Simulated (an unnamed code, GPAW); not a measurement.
# Second-order optical response of Au3IO (model structure)

Aim: the second-order susceptibility of Au3IO (model structure), which has no centre of inversion. The structure is a model built here, which may or may not match a known phase. It was built so: All Ag replaced by Au and S replaced by O in the R3 structure of Ag3SI. The cell is first relaxed with the unnamed code.

Main program and level: GPAW 26.7.0; DFT, PBE, plane-wave PAW (GPAW data sets), scalar-relativistic, independent-particle second-harmonic generation.

## 1. The structure

It takes space group R3 (No. 146, trigonal). Conventional cell: a = 6.281 Å, b = 6.281 Å, c = 7.693 Å, α = 90.00°, β = 90.00°, γ = 120.00°. Nearest to Au lie 2 O at 2.30 to 2.32 Å and 4 Au at 2.75 to 2.84 Å and 4 I at 2.76 to 3.56 Å. I has 12 Au at 2.76 to 3.56 Å nearest. Nearest to O lie 6 Au at 2.30 to 2.32 Å. All Ag replaced by Au and S replaced by O in the R3 structure of Ag3SI. Farther neighbours and most contacts between anions are not listed.

## 2. Relaxation

Spectra hang on bond lengths, so the cell is first brought to its minimum.

This step: DFT, PBE, plane-wave PAW, default files, scalar-relativistic, relaxation (unnamed code).

Input file input.yaml:

```yaml
crystal:
  lattice:
    - [3.1406024687, 1.8132276807, 2.56429118]
    - [-3.1406024687, 1.8132276807, 2.56429118]
    - [0.0, -3.6264553615, 2.56429118]
  atoms:
    - { symbol: Au, position: [0.8895, 0.0175, 0.53] }
    - { symbol: Au, position: [0.0175, 0.53, 0.8895] }
    - { symbol: Au, position: [0.53, 0.8895, 0.0175] }
    - { symbol: I, position: [0.5, 0.5, 0.5] }
    - { symbol: O, position: [0.0319, 0.0319, 0.0319] }
kpoints:
  mp_grid: { grid: [5, 5, 5] }
scf:
  occupations: { method: fermi_dirac, width: 0.05 }
hamiltonian:
  xc: pbe
output:
  forces: true
  stress: true
relax:
  f_tol: 0.02
  max_steps: 50
  cell: {}
```

The run is started by

```console
> dft run input.yaml --threads 1 --pin off --max-ram 4096MiB --backend cpu --events-out ev --progress --plain --runs-dir out
```

Numbers of over 12 decimals in the logs are rounded to 6 here.

What it wrote:

```text
Engine: dft, aarch64-unknown-linux-gnu
Pseudopotentials: kind: paw
Pseudopotential: Au, paw, valence charge 19, recommended cutoff 420 eV (normal), Au.paw
Pseudopotential: I, paw, valence charge 17, recommended cutoff 420 eV (normal), I.paw
Pseudopotential: O, paw, valence charge 6, recommended cutoff 420 eV (normal), O.paw
Functional definition: PBE
  parameter kappa = 0.804
[...]
cell:  # Å, volume = 119.6172 Å³
    - [3.686558, 2.128435, 2.540744]
    - [-3.686558, 2.128435, 2.540744]
    - [-4.563231536113279e-18, -4.256870, 2.540744]
  atoms:
    - { symbol: Au, position: [0.918439, -0.081565, 0.366849] }
    - { symbol: Au, position: [-0.081565, 0.366849, 0.918439] }
    - { symbol: Au, position: [0.366849, 0.918439, -0.081565] }
    - { symbol: I, position: [0.593294, 0.593294, 0.593294] }
    - { symbol: O, position: [0.171883, 0.171883, 0.171883] }
[key lines of the parts left out:]
SCF converged after 6 iterations
Free energy (F): -47525.562029 eV
Fermi energy:    10.763544 eV
P = ⅓ Tr σ = 0.0306 GPa (0.306 kbar)
```

Run time: 4.1 min. Hardware: 1 thread of Arm Neoverse V2, shared host; peak memory 0.4 GiB.

The steps of the relaxation (22 of 32):

```csv
step,energy less that of the first step (eV),largest force component (eV/Å),pressure (GPa),volume (Å³)
1,0.0000,1.8692,20.57,87.62
2,-0.9947,0.5065,0.36,100.30
4,-1.1080,0.3634,0.08,100.06
5,-1.1684,0.2644,0.98,99.76
7,-1.2207,0.1153,-1.78,104.64
8,-1.2394,0.2469,0.08,103.13
10,-1.3363,0.4563,0.44,100.34
11,-1.5658,0.7959,-0.34,99.72
13,-1.8755,0.4293,0.03,98.86
14,-1.6355,1.7210,6.10,95.82
16,-1.9090,0.1970,1.59,99.18
17,-1.9191,0.1425,1.39,99.89
19,-2.1653,0.6450,1.63,107.02
20,-2.4964,0.1749,1.59,111.91
22,-2.5620,0.2510,-0.31,115.88
23,-2.5903,0.1699,0.49,115.84
25,-2.6049,0.0089,0.01,114.93
26*,-2.7472,0.0027,1.76,114.93
28,-2.7902,0.0391,-0.10,119.96
29,-2.7906,0.0113,-0.02,119.84
31,-2.7972,0.0088,0.03,119.62
32*,-2.7969,0.0088,0.03,119.62
```

Relaxation steps marked * repeat the geometry before them on a plane-wave basis chosen anew for their cell, so energy and pressure can jump there. Other such steps can lie between the rows shown. Relaxation steps 14, 21 were tried and not accepted.

Forces are held to the 3 operations that the run works with; a distortion that breaks them can't arise in this run.

```
     cell as run  before  after   change
           a (Å)   4.441  4.957  +11.6 %
           b (Å)   4.441  4.957  +11.6 %
           c (Å)   4.441  4.957  +11.6 %
           α (°)   90.00  96.08   +6.8 %
           β (°)   90.00  96.08   +6.8 %
           γ (°)   90.00  96.08   +6.8 %
volume (Å³/atom)   17.52  23.92  +36.5 %
```

The atoms that moved most (Å, as changes of fractional coordinates times the final cell):

| atom | dx | dy | dz | length |
| --- | --- | --- | --- | --- |
| O5 | 0.000 | 0.000 | 1.067 | 1.067 |
| Au2 | 0.236 | -0.681 | -0.593 | 0.933 |
| Au3 | -0.708 | 0.136 | -0.593 | 0.933 |
| Au1 | 0.472 | 0.545 | -0.593 | 0.933 |
| I4 | 0.000 | 0.000 | 0.711 | 0.711 |

Final coordinates:

```xyz
5
Lattice="3.6866 2.1284 2.5407 -3.6866 2.1284 2.5407 0.0000 -4.2569 2.5407" Properties=species:S:1:pos:R:3 pbc="T T T"
Au    3.6866    0.2196    3.0584
Au   -1.6531   -3.3025    3.0584
Au   -2.0335    3.0829    3.0584
I     0.0000    0.0000    4.5222
O     0.0000    0.0000    1.3101
```

The relaxation ends with a largest force component of 0.0088 eV/Å and a pressure of 0.03 GPa.

## 3. Ground state

First the ground state: is it a metal or has it a gap?

This step: DFT, PBE, plane-wave PAW (GPAW data sets), scalar-relativistic, ground state (GPAW 26.7.0).

Input file gs.py:

```python
from ase import Atoms
from ase.dft.bandgap import bandgap
from gpaw import GPAW, PW, FermiDirac

atoms = Atoms(['Au', 'Au', 'Au', 'I', 'O'],
              cell=[[3.686557802666, 2.128435139736, 2.540744092314],
                    [-3.686557802666, 2.128435139736, 2.540744092314],
                    [0.000000000000, -4.256870279522, 2.540744092272]],
              scaled_positions=[[0.918437055650, 0.918437055650, 0.366848885800],
                                [0.918437055650, 0.366848885800, 0.918437055650],
                                [0.366848885800, 0.918437055650, 0.918437055650],
                                [0.593294274100, 0.593294274100, 0.593294274100],
                                [0.171882728900, 0.171882728900, 0.171882728900]],
              pbc=[True, True, True])
atoms.calc = GPAW(mode=PW(400), xc='PBE', kpts={'size': (5, 5, 5), 'gamma': True},
                  occupations=FermiDirac(0.05), maxiter=150, txt='gs.txt')
print('energy (eV)', atoms.get_potential_energy())
print('Fermi level (eV)', atoms.calc.get_fermi_level())
print('valence electrons', atoms.calc.get_number_of_electrons())
print('gap (eV)', bandgap(atoms.calc, output=None)[0])
print('direct gap (eV)', bandgap(atoms.calc, direct=True, output=None)[0])
atoms.calc.write('gs.gpw')
```

The run is started by

```console
> OMP_NUM_THREADS=1 python gs.py
```

What it wrote:

```text
__  _  _
 | _ |_)|_||  |
 |__||  | ||/\| - 26.7.0

Versions:
  Python: 3.12.14
  ASE:    3.29.0
  Numpy:  2.5.5
  Scipy:  1.18.1
  Libxc:  7.0.0

Input parameters:
  mode=PW(ecut=400.0),
  kpts=MonkhorstPack(size=(5, 5, 5), gamma=True),
  maxiter=150,
  occupations=Occupations(name='fermi-dirac', width=0.05, fixmagmom=False),
  xc=XC(name='PBE')

Diagonalizing LCAO Hamiltonian
Converting LCAO to pw mode

[...]
|         15 |         2.079 |     2.000 |
|         16 |         2.216 |     2.000 |
[...]
|         30 |        13.661 |     0.000 |
|         31 |        14.515 |     0.000 |

Gap: 1.362 eV
Transition (v -> c):
  (s=0, k=0, n=22, [0.00, 0.00, 0.00]) -> (s=0, k=0, n=23, [0.00, 0.00, 0.00])
No difference between direct/indirect transitions

--- standard output ---
energy (eV) -13.782626
Fermi level (eV) 5.238551
valence electrons 46.0
gap (eV) 1.362192
direct gap (eV) 1.362192
[key lines of the parts left out:]
Converged in 10 steps
Free energy:     -13.782626
dipole moment: (-0.000000, -0.000000, 29.804191)  # |e|*Ang
```

Numbers from this step:

* energy: -13.78 eV
* Fermi energy: 5.239 eV
* gap on the k-mesh: 1.362 eV
* direct gap on the mesh: 1.362 eV
* electrons: 46

There is a gap, 1.36 eV on this mesh (points off the mesh can give less).

## 4. Momentum matrix elements

First the matrix elements, on the mesh without point-group folding.

This step: DFT, PBE, plane-wave PAW (GPAW data sets), scalar-relativistic, bands at fixed density, momentum matrix elements (GPAW 26.7.0).

Input file nlo.py:

```python
from ase.dft.bandgap import bandgap
from gpaw import GPAW, FermiDirac
from gpaw.nlopt.matrixel import make_nlodata

calc = GPAW('gs.gpw').fixed_density(kpts={'size': (6, 6, 6), 'gamma': False}, nbands=48, convergence={'bands': 42},
                                    occupations=FermiDirac(0.001), symmetry={'point_group': False, 'time_reversal': True}, txt='nlo.txt')
print('gap (eV)', bandgap(calc, output=None)[0])
print('direct gap (eV)', bandgap(calc, direct=True, output=None)[0])
print('top band over the Fermi level (eV)', min(calc.get_eigenvalues(kpt=k)[41] for k in range(len(calc.get_ibz_k_points()))) - calc.get_fermi_level())
calc.write('nlo.gpw', mode='all')
make_nlodata('nlo.gpw', ni=11, nf=42).write('mml.npz')
```

The run is started by

```console
> OMP_NUM_THREADS=1 python nlo.py
```

What it wrote:

```text
Diagonalizing LCAO Hamiltonian
Converting LCAO to pw mode
convergence criteria:
- Maximum integral of absolute [eigenst]ate change: 4e-08 eV^2 / valence electron
maximum number of iterations: 150

SCF iterations
|iter     |      energy | eigst |  dens |
|iter:   1||             | +2.49 |       |
|iter:   2||             | +1.43 |       |
|iter:   3||             | +0.57 |       |
[...]
|iter:  11||             | -6.11 |       |
|iter:  12||             | -6.88 |       |
|iter:  13||             | -7.45c|       |
SCF steps: 13
  __  _  _
 | _ |_)|_||  |
[...]
Versions:
  Python: 3.12.14
  ASE:    3.29.0
  Numpy:  2.5.5
  Scipy:  1.18.1
  Libxc:  7.0.0

Input parameters:
  mode=PW(ecut=400.0),
  convergence={'bands': 42},
  gpts=array([24, 24, 24]),
  kpts=MonkhorstPack(size=(6, 6, 6), gamma=False),
  maxiter=150,
  nbands=48,
  occupations=Occupations(name='fermi-dirac', width=0.001, fixmagmom=False),
  parallel={},
  symmetry=Symmetry(point_group=False),
  xc=XC(name='PBE')

--- standard output ---
gap (eV) 1.391056
direct gap (eV) 1.436626
top band over the Fermi level (eV) 13.801570
Calculating momentum matrix elements for spin channel 0.
```

Numbers from this step:

* direct gap on the mesh: 1.437 eV

## 5. Second-harmonic generation

The second-order response, which needs sums over three bands.

This step: DFT, PBE, plane-wave PAW (GPAW data sets), scalar-relativistic, independent-particle second-harmonic generation (GPAW 26.7.0).

Input file shg.py:

```python
import numpy as np
from gpaw.mpi import world
from gpaw.nlopt.basic import NLOData
from gpaw.nlopt.shg import get_shg

nlodata = NLOData.load('mml.npz', comm=world)
w = np.linspace(0.05, 6, 121)
for pol in ['xxx', 'xxy', 'xxz', 'xyz']:
    x = get_shg(nlodata, freqs=w, eta=0.1, pol=pol, eshift=0, gauge='lg', out_name=f'shg_{pol}.npy')
    np.savetxt(f'shg_{pol}.txt', np.c_[w, x[1].real * 1e12, x[1].imag * 1e12], fmt='%.5g', header='eV, Re and Im chi(2) in pm/V')
```

The run is started by

```console
> OMP_NUM_THREADS=1 python shg.py
```

What it wrote:

```text

--- standard output ---
Calculating SHG spectrum (in 1 cores).
Calculation in the lg gauge for element xxx.

Calculating SHG spectrum (in 1 cores).
Calculation in the lg gauge for element xxy.

Calculating SHG spectrum (in 1 cores).
Calculation in the lg gauge for element xxz.

Calculating SHG spectrum (in 1 cores).
Calculation in the lg gauge for element xyz.
```

This step gave:

```
largest chi(2) component at low energy : 51.12 pm/V
largest chi(2) at a resonance          : 334.9 pm/V
```

Table of |χ(2)(−2ω;ω,ω)| by pump photon energy:

```csv
pump photon energy (eV),xxx (pm/V),xxy (pm/V),xxz (pm/V),xyz (pm/V)
0.5,2.9e-5,4.28,75.5,8.0e-5
1.0,9.8e-5,49.1,210,9.9e-5
1.5,6.8e-5,230,304,3.3e-4
2.0,4.9e-5,234,51.9,1.1e-4
2.5,8.8e-6,84.1,135,6.3e-5
3.0,6.8e-6,72.6,20.4,6.4e-5
3.5,1.4e-5,47.8,26.5,7.4e-5
4.0,4.3e-6,13.6,77.5,5.3e-5
4.5,1.1e-5,19.1,46.0,3.3e-5
5.0,2.0e-5,32.3,25.0,5.6e-5
5.5,2.9e-5,14.6,23.9,1.5e-5
6.0,1.2e-5,15.5,4.53,1.3e-5
```

## 6. Scissors in SHG of 1 eV

The gap is opened by hand; the transitions move up and the static response falls.

Input file shg.py:

```python
import numpy as np
from gpaw.mpi import world
from gpaw.nlopt.basic import NLOData
from gpaw.nlopt.shg import get_shg

nlodata = NLOData.load('mml.npz', comm=world)
w = np.linspace(0.05, 6, 121)
for pol in ['xxx', 'xxy']:
    x = get_shg(nlodata, freqs=w, eta=0.05, pol=pol, eshift=1, gauge='lg', out_name=f'shg_{pol}.npy')
    np.savetxt(f'shg_{pol}.txt', np.c_[w, x[1].real * 1e12, x[1].imag * 1e12], fmt='%.5g', header='eV, Re and Im chi(2) in pm/V')
```

The run is started by

```console
> OMP_NUM_THREADS=1 python shg.py
```

What it wrote:

```text

--- standard output ---
Calculating SHG spectrum (in 1 cores).
Calculation in the lg gauge for element xxx.

Calculating SHG spectrum (in 1 cores).
Calculation in the lg gauge for element xxy.
```

Numbers from this step:

```
largest chi(2) component at low energy : 0.7602 pm/V
largest chi(2) at a resonance          : 208.5 pm/V
```

|χ(2)(−2ω;ω,ω)| against pump photon energy:

```
pump photon energy (eV)  xxx (pm/V)  xxy (pm/V)
                   0.25      8.5e-6       0.775
                   0.50      9.7e-6       0.853
                   0.75      1.2e-5        1.17
                   1.00      1.8e-5        2.83
                   1.25      6.5e-5        25.3
                   1.50      9.7e-5        48.7
                   1.75      2.1e-5        56.0
                   2.00      2.6e-5         167
                   2.25      2.5e-5         201
                   2.50      5.2e-5         124
                   2.75      7.1e-5         124
                   3.00      2.9e-5         106
                   3.25      6.6e-5        74.4
                   3.50      3.2e-5        62.8
                   3.75      2.2e-5         106
                   4.00      2.6e-5        61.0
                   4.25      9.7e-5        90.2
                   4.50      1.0e-5        53.4
                   4.75      1.1e-5        76.4
                   5.00      1.5e-5        48.4
                   5.25      3.3e-5        27.4
                   5.50      3.5e-5        33.5
                   5.75      4.0e-6        12.1
                   6.00      2.6e-5        20.7
```

The low-energy χ(2) xxy goes from 1.32 to 0.760 pm/V.

## 7. Results

```yaml
largest_chi_2_component_at_low_energy_second_harmonic_generation_xxz: 51.1 pm/V
largest_chi_2_component_at_low_energy_scissors_in_shg_of_1_ev_xxy: 0.760 pm/V
```

In words: χ(2) at low energy, read on the largest component that both runs hold, moves in “scissors in SHG of 1 eV” (-42 %). The largest component at low energy is 51.1 pm/V; the highest resonance of the components run reaches 335 pm/V on the program's fine grid, a height that hangs on mesh and broadening. Heights and fine structure depend on the k-mesh and the broadening typed. These are independent-particle sums without local fields or excitons; the scissors shift is typed, and χ(2) falls as the gap grows. Spin-orbit coupling is left out although heavy atoms are present. Second-order sums converge slowly in k, and this mesh is coarse, so single components can be off by a large factor. Besides steps told in other documents, this task had 1 run with a known fault of program or setting; those not told in a step above aren't shown.

[Machine, clock and banner lines and Python warnings are left out of the logs.]

[Logs are printed without paths, hosts, clocks, repeated set-up lines and the standing remarks that a program may print on its own settings, such as how far it seeks lower states.]

[Hosts, paths, dates, database ids (printed as entryN), source tags and the programs' standing remarks are cut or masked in the printed files.]
